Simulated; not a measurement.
**Spin Hamiltonian of Mo³⁺ on Ti in SrTiO3 from first principles**

Wanted: g and the zero-field splitting of Mo³⁺ on Ti in SrTiO3. Measured values stand at the end.

Program: an electronic-structure code. Level of theory: DFT, PBE+U, plane-wave PAW, PAW set soft_1, collinear spin, scalar-relativistic. Results are calculated unless marked as measured.

Most raw output is cut from this account.

In doubt: warnings of the run leave room for a lower electronic state (step 2), so energies may not be the lowest and differences between runs may mislead.

**1. Starting point**

The cell holds 40 atoms: 1 Mo, 8 Sr, 7 Ti and 24 O. Cell: a = 7.811 Å, b = 7.811 Å, c = 7.811 Å, α = 90.0°, β = 90.0°, γ = 90.0°. It derives from SrTiO3 (Tausonite). Nearest the centre at fractional (0.000, 0.000, 0.000): Mo1 at 0.00 Å, O27 at 1.95 Å, O18 at 1.95 Å, O17 at 1.95 Å, O25 at 1.95 Å, O33 at 1.95 Å, O37 at 1.95 Å, Sr2 at 3.38 Å. The cell carries charge −1.

**2. Relaxation**

Bond lengths round the centre set its levels, so the positions are relaxed before any magnetic property is read; the host's cell is kept.

File input.yaml:

```yaml
crystal:
  lattice:
    - [7.81056, 0.0, 0.0]
    - [0.0, 7.81056, 0.0]
    - [0.0, 0.0, 7.81056]
  atoms:
    - { symbol: Mo, position: [0.0, 0.0, 0.0], spin: 3.0 }
    - { symbol: Sr, position: [0.25, 0.25, 0.25] }
    - { symbol: Sr, position: [0.25, 0.25, 0.75] }
    - { symbol: Sr, position: [0.25, 0.75, 0.25] }
    - { symbol: Sr, position: [0.25, 0.75, 0.75] }
    - { symbol: Sr, position: [0.75, 0.25, 0.25] }
    - { symbol: Sr, position: [0.75, 0.25, 0.75] }
    - { symbol: Sr, position: [0.75, 0.75, 0.25] }
[... 28 atom lines left out ...]
    - { symbol: O, position: [0.75, 0.0, 0.0] }
    - { symbol: O, position: [0.75, 0.0, 0.5] }
    - { symbol: O, position: [0.75, 0.5, 0.0] }
    - { symbol: O, position: [0.75, 0.5, 0.5] }
magnetization:
  spin_polarized: true
total_charge: -1
kpoints:
  mp_grid: { grid: [2, 2, 2] }
scf:
  lower_state_search: "off"
  occupations: { method: fermi_dirac, width: 0.01 }
hamiltonian:
  xc: pbe
  hubbard:
    sites: [{ species: Mo, l: d, u_eff: 3 }]
    projectors: ortho-atomic
  pseudopotentials: { kind: paw, paw: { folder: soft_1 } }
output:
  forces: true
relax:
  f_tol: 0.03
  max_steps: 40
```

Command:

```bash
$ dft run input.yaml --threads 4 --pin off --max-ram 17408MiB --backend cpu --events-out ev --progress --plain --runs-dir out
```

The job ended after 3.1 min (4 threads of Arm Neoverse V1, shared host; peak memory 2.3 GiB; 12 min of CPU time).

Step by step:

```csv
step,energy less that of the first step (eV),largest force component (eV/Å)
1,0.0000,1.4205
2,-0.1565,0.5916
3,-0.2900,0.4397
4,-0.1717,1.2553
5,-0.3435,0.2392
6,-0.3435,0.2225
7,-0.3524,0.0088
```

Relaxation step 4 was tried and not accepted.

The run keeps the 48 symmetry operations that it works with, so distortions that break them were not tested.

The atoms that moved most (Å):

```
atom      dx      dy      dz  length
 O25   0.000   0.069   0.000   0.069
 O27   0.000  -0.069   0.000   0.069
 O18   0.000   0.000  -0.069   0.069
 O17   0.000   0.000   0.069   0.069
 O37  -0.069   0.000   0.000   0.069
 O33   0.069   0.000   0.000   0.069
 O22   0.000   0.000  -0.014   0.014
 O20   0.000   0.000  -0.014   0.014
```

Final coordinates:

```cif
data_structure
_symmetry_space_group_name_H-M 'P 1'
_symmetry_Int_Tables_number 1
_cell_length_a 7.8106
_cell_length_b 7.8106
_cell_length_c 7.8106
_cell_angle_alpha 90.000
_cell_angle_beta 90.000
_cell_angle_gamma 90.000
_cell_volume 476.48
loop_
_atom_site_label
_atom_site_type_symbol
_atom_site_fract_x
_atom_site_fract_y
_atom_site_fract_z
_atom_site_occupancy
Mo1 Mo 0.00000 0.00000 0.00000 1
Sr2 Sr 0.24964 0.24964 0.24964 1
Sr3 Sr 0.24964 0.24964 0.75036 1
Sr4 Sr 0.24964 0.75036 0.24964 1
Sr5 Sr 0.24964 0.75036 0.75036 1
Sr6 Sr 0.75036 0.24964 0.24964 1
Sr7 Sr 0.75036 0.24964 0.75036 1
Sr8 Sr 0.75036 0.75036 0.24964 1
Sr9 Sr 0.75036 0.75036 0.75036 1
Ti10 Ti 0.00000 0.00000 0.50000 1
Ti11 Ti 0.00000 0.50000 0.00000 1
Ti12 Ti 0.00000 0.50000 0.50000 1
Ti13 Ti 0.50000 0.00000 0.00000 1
Ti14 Ti 0.50000 0.00000 0.50000 1
Ti15 Ti 0.50000 0.50000 0.00000 1
Ti16 Ti 0.50000 0.50000 0.50000 1
O17 O 0.00000 0.00000 0.25887 1
O18 O 0.00000 0.00000 0.74113 1
O19 O 0.00000 0.50000 0.25180 1
O20 O 0.00000 0.50000 0.74820 1
O21 O 0.50000 0.00000 0.25180 1
O22 O 0.50000 0.00000 0.74820 1
O23 O 0.50000 0.50000 0.25078 1
O24 O 0.50000 0.50000 0.74922 1
O25 O 0.00000 0.25887 0.00000 1
O26 O 0.00000 0.25180 0.50000 1
O27 O 0.00000 0.74113 0.00000 1
O28 O 0.00000 0.74820 0.50000 1
O29 O 0.50000 0.25180 0.00000 1
O30 O 0.50000 0.25078 0.50000 1
O31 O 0.50000 0.74820 0.00000 1
O32 O 0.50000 0.74922 0.50000 1
O33 O 0.25887 0.00000 0.00000 1
O34 O 0.25180 0.00000 0.50000 1
O35 O 0.25180 0.50000 0.00000 1
O36 O 0.25078 0.50000 0.50000 1
O37 O 0.74113 0.00000 0.00000 1
O38 O 0.74820 0.00000 0.50000 1
O39 O 0.74820 0.50000 0.00000 1
O40 O 0.74922 0.50000 0.50000 1
```

The relaxation ends 8.8 meV an atom lower, with a largest force component of 0.0088 eV/Å.

**3. Ground state and spin-orbit pass**

One collinear run gives the spin density; a second pass then couples the two spin channels by spin-orbit coupling for several directions of the moment, which gives orbital moments and direction energies. U = 3 eV on Mo (orthogonalised atomic projectors) is meant to offset the tendency of semilocal functionals to spread the spin.

File input.yaml:

```yaml
crystal:
  lattice:
    - [7.81056, 0.0, 0.0]
    - [0.0, 7.81056, 0.0]
    - [0.0, 0.0, 7.81056]
  atoms:
    - { symbol: Mo, position: [0.0, 0.0, 0.0], spin: 1.37 }
    - { symbol: Sr, position: [0.2496413621, 0.2496413621, 0.2496413621] }
    - { symbol: Sr, position: [0.2496413621, 0.2496413621, 0.7503586379] }
    - { symbol: Sr, position: [0.2496413621, 0.7503586379, 0.2496413621] }
    - { symbol: Sr, position: [0.2496413621, 0.7503586379, 0.7503586379] }
    - { symbol: Sr, position: [0.7503586379, 0.2496413621, 0.2496413621] }
    - { symbol: Sr, position: [0.7503586379, 0.2496413621, 0.7503586379] }
    - { symbol: Sr, position: [0.7503586379, 0.7503586379, 0.2496413621] }
[... 28 atom lines left out ...]
    - { symbol: O, position: [0.7411297231, 0.0, 0.0] }
    - { symbol: O, position: [0.7482014612, 0.0, 0.5] }
    - { symbol: O, position: [0.7482014612, 0.5, 0.0] }
    - { symbol: O, position: [0.7492155349, 0.5, 0.5] }
magnetization:
  spin_polarized: true
total_charge: -1
kpoints:
  mp_grid: { grid: [2, 2, 2] }
scf:
  lower_state_search: "off"
  occupations: { method: fermi_dirac, width: 0.01 }
hamiltonian:
  xc: pbe
  hubbard:
    sites: [{ species: Mo, l: d, u_eff: 3 }]
    projectors: ortho-atomic
  pseudopotentials: { kind: paw, paw: { folder: soft_1 } }
output:
  forces: true
  eigenstates:
    nscf_kmesh: { grid: [2, 2, 2] }
    top_band: c172
    magnetocrystalline_anisotropy:
      directions: [[1, 0, 0], [0, 1, 0], [0, 0, 1], [1, 1, 0], [1, 0, 1], [0, 1, 1]]
# [... lines on directions and stored grids left out ...]
```

It took 4.1 min on 4 threads; peak memory 3.6 GiB; 16 min of CPU time.

The cell carries 3.00 μB, S = 3/2. Mo (atom 1) has 6 O at 2.02 Å round it and 1.37 μB in its sphere.

From the anisotropy table, summed over the spheres:

```csv
direction,energy (meV),orbital moment (μB),on atom 1 (μB)
[1 0 0],0.0000,-0.0567,-0.0537
[0 1 0],0.0000,-0.0567,-0.0537
[0 0 1],0.0000,-0.0567,-0.0537
[1 1 0],0.0002,-0.0568,-0.0538
[1 0 1],0.0002,-0.0568,-0.0538
[0 1 1],0.0002,-0.0568,-0.0538
```

With g(n) = 2.0023 + L(n)/S, L and S summed over the cell's ions (S = 3/2), fitted to a symmetric tensor and averaged over the point group, the principal values are:

g = 1.9646, isotropic.

The direction energies, fitted to a tensor and divided by S(S − 1/2), give D = 0.

The pass rescales the exchange-correlation response across the spin axis so that a rigid rotation costs nothing. Here the factor is 1.42, far enough from one to make the direction energies doubtful; g depends on them less.

**4. Cost against result**

No level is known beforehand to be right for these quantities, so the functional, numerical settings and the datasets are varied. All functionals run on PAW datasets made for PBE. Left out: PBE and LDA, where the moment isn't a whole number.

Times are on 4 threads of Arm Neoverse V1, shared host.

```
                                 run   mesh     time  moment (μB)      g₁      g₂      g₃  D (MHz)
                       PBE+U Mo 3 eV  2×2×2  4.1 min         3.00  1.9646  1.9646  1.9646        0
         PBE+U Mo 3 eV, smaller cell  3×3×3     88 s         3.00  1.9658  1.9658  1.9658        0
                    PBEsol+U Mo 3 eV  2×2×2  3.7 min         3.00  1.9608  1.9608  1.9608        0
PBE+U Mo 3 eV, 50 % more empty bands  2×2×2  4.2 min         3.00  1.9644  1.9644  1.9644        0
        PBE+U Mo 3 eV, cutoff 750 eV  2×2×2  5.7 min         3.00  1.9646  1.9646  1.9646        0
     PBE+U Mo 3 eV, smearing 0.05 eV  2×2×2  3.9 min         2.94  1.9426  1.9426  1.9426        -
         PBE+U Mo 3 eV, JTH datasets  2×2×2   11 min         3.00  1.9637  1.9637  1.9637        0
```

**5. What goes wrong with a bad setting**

One setting is now spoilt on purpose, to see whether the program objects and how far the results move.

Changes to input.yaml since step 3:

```diff
@@ -53,3 +53,3 @@
   lower_state_search: "off"
-  occupations: { method: fermi_dirac, width: 0.01 }
+  occupations: { method: fermi_dirac, width: 0.4 }
 hamiltonian:
@@ -67,2 +67 @@
       directions: [[1, 0, 0], [0, 1, 0], [0, 0, 1], [1, 1, 0], [1, 0, 1], [0, 1, 1]]
-# [... lines on directions and stored grids left out ...]
```

Wall time 4.6 min (4 threads); peak memory 3.4 GiB.

The run ends with a warning (anisotropy in doubt), and it is unsound (the smearing spills electrons over the gap and shrinks the moment): the cell's moment is 2.07 μB where the sound run has 3.00 and g averages 1.9268 against 1.9646. The fix: use a width of about 0.01 eV.

**6. Comparison with measurements**

| quantity | measured | calculated | run | agreement |
| --- | --- | --- | --- | --- |
| mean of the principal g values | 1.9546 [1] | 1.965 | PBE+U Mo 3 eV | 79 % of the shift from 2.0023 |

[1] EPR; “EPR of photochromic Mo3+ in SrTiO3” (2010; arxiv:1003.1448).

**7. Results**

```yaml
spin: S = 3/2 on Mo (as for Mo³⁺ d³), 6 O at 2.02 Å
g: 1.9646 (isotropic)
d: 0
```

What this shows: Mo³⁺ on Ti in SrTiO3 has S = 3/2 and g = 1.9646 (isotropic), with D = 0 by symmetry (PBE+U Mo 3 eV). Against experiment the mean of the principal g values is off by +0.010. The shift is negative: in a shell less than half full the orbital moment opposes the spin. The changes tried in cell size, the number of bands, cutoff and smearing move g by 0.0220 at most. Over the levels the principal g values move by up to 0.0037. Other datasets (JTH, at their own cutoff of 1800 eV) move it by 0.0008. Under PBE+U Mo 3 eV, smearing 0.05 eV the moment isn't a whole number, so the ion's spin is not well defined there. Orbital moments are counted in the atomic spheres alone. One centre in a small periodic cell, at rest at 0 K, its charge balanced by a uniform background.

Not shown: 4 runs that ended in an error, 1 run that did not converge and 1 run that was refused.

[Logs are printed without paths, hosts, clocks, repeated set-up lines and the standing remarks that a program may print on its own settings, such as how far it seeks lower states.]

[Hosts, paths, dates, database ids (printed as entryN), source tags and the programs' standing remarks are cut or masked in the printed files.]
